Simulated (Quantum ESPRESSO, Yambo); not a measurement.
PbO (P4/nmm), treated twice.

The database entry behind the starting cell differs from later determinations by our own check (c about 1 % long), so it need not match the best structure at ambient conditions.

```xyz
4
Lattice="3.9600 0.0000 0.0000 0.0000 3.9600 0.0000 0.0000 0.0000 5.0700" Properties=species:S:1:pos:R:3 pbc="T T T"
Pb    0.0000    1.9800    1.2093
Pb    1.9800    0.0000    3.8607
O     0.0000    0.0000    0.0000
O     1.9800    1.9800    0.0000
```

The cell and positions come from the Crystallography Open Database and are kept as given unless a step says otherwise. Spin-orbit coupling is left out unless a run names it.

The first (Yambo, G0W0 on PBE, norm-conserving files, 4×4×2 mesh, 145 bands, screening to 149.7 eV, Godby-Needs plasmon pole) moved the gap on the mesh from 1.14 eV to 1.21 eV.

**Question.** What gap does the second give (Yambo, evGW on PBE, norm-conserving files, 4×4×2 mesh, 145 bands, screening to 149.7 eV, Godby-Needs plasmon pole, carried to self-consistency)?

1.47 eV, that is +0.25 eV from the first. Updating W too weakens the screening and widens the gap further.

The 4×4×2 mesh is coarse for this cell, which bears on the long-range parts of exchange and screening.

Where an edge is built on 6p states of lead, bismuth or thallium, scalar-relativistic gaps usually stand too wide, by a few tenths to over one eV.

Wall times in the study that this comes from, which may hold more runs than are used here (PBE, PbO, 4 atoms, cutoff 76 Ry), all on 8 MPI ranks of Intel Xeon 6975P-C (Granite Rapids), shared host:

| program | run | k-mesh | bands | runs | wall time |
| --- | --- | --- | --- | --- | --- |
| Quantum ESPRESSO's pw.x | SCF | 6×6×4 | – | 1 | 9.2 s |
| Quantum ESPRESSO's pw.x | states at fixed density | 4×4×2 | 145 | 1 | 7.6 s |

Each time is that of one step. Some steps read the files of earlier runs, which need not all be listed here.

[Paths, hosts, dates, memory and timing lines, banners, echoed tables and standing remarks are left out of the program output.]

[Logs are printed without paths, hosts, clocks, repeated set-up lines and the standing remarks that a program may print on its own settings, such as how far it seeks lower states.]

[Runs of the session that timed out or met a known fault of the program may be left out.]

[Hosts, paths, dates, database ids (printed as entryN), source tags and the programs' standing remarks are cut or masked in the printed files.]

[This study's Quantum ESPRESSO runs used version 7.5.]
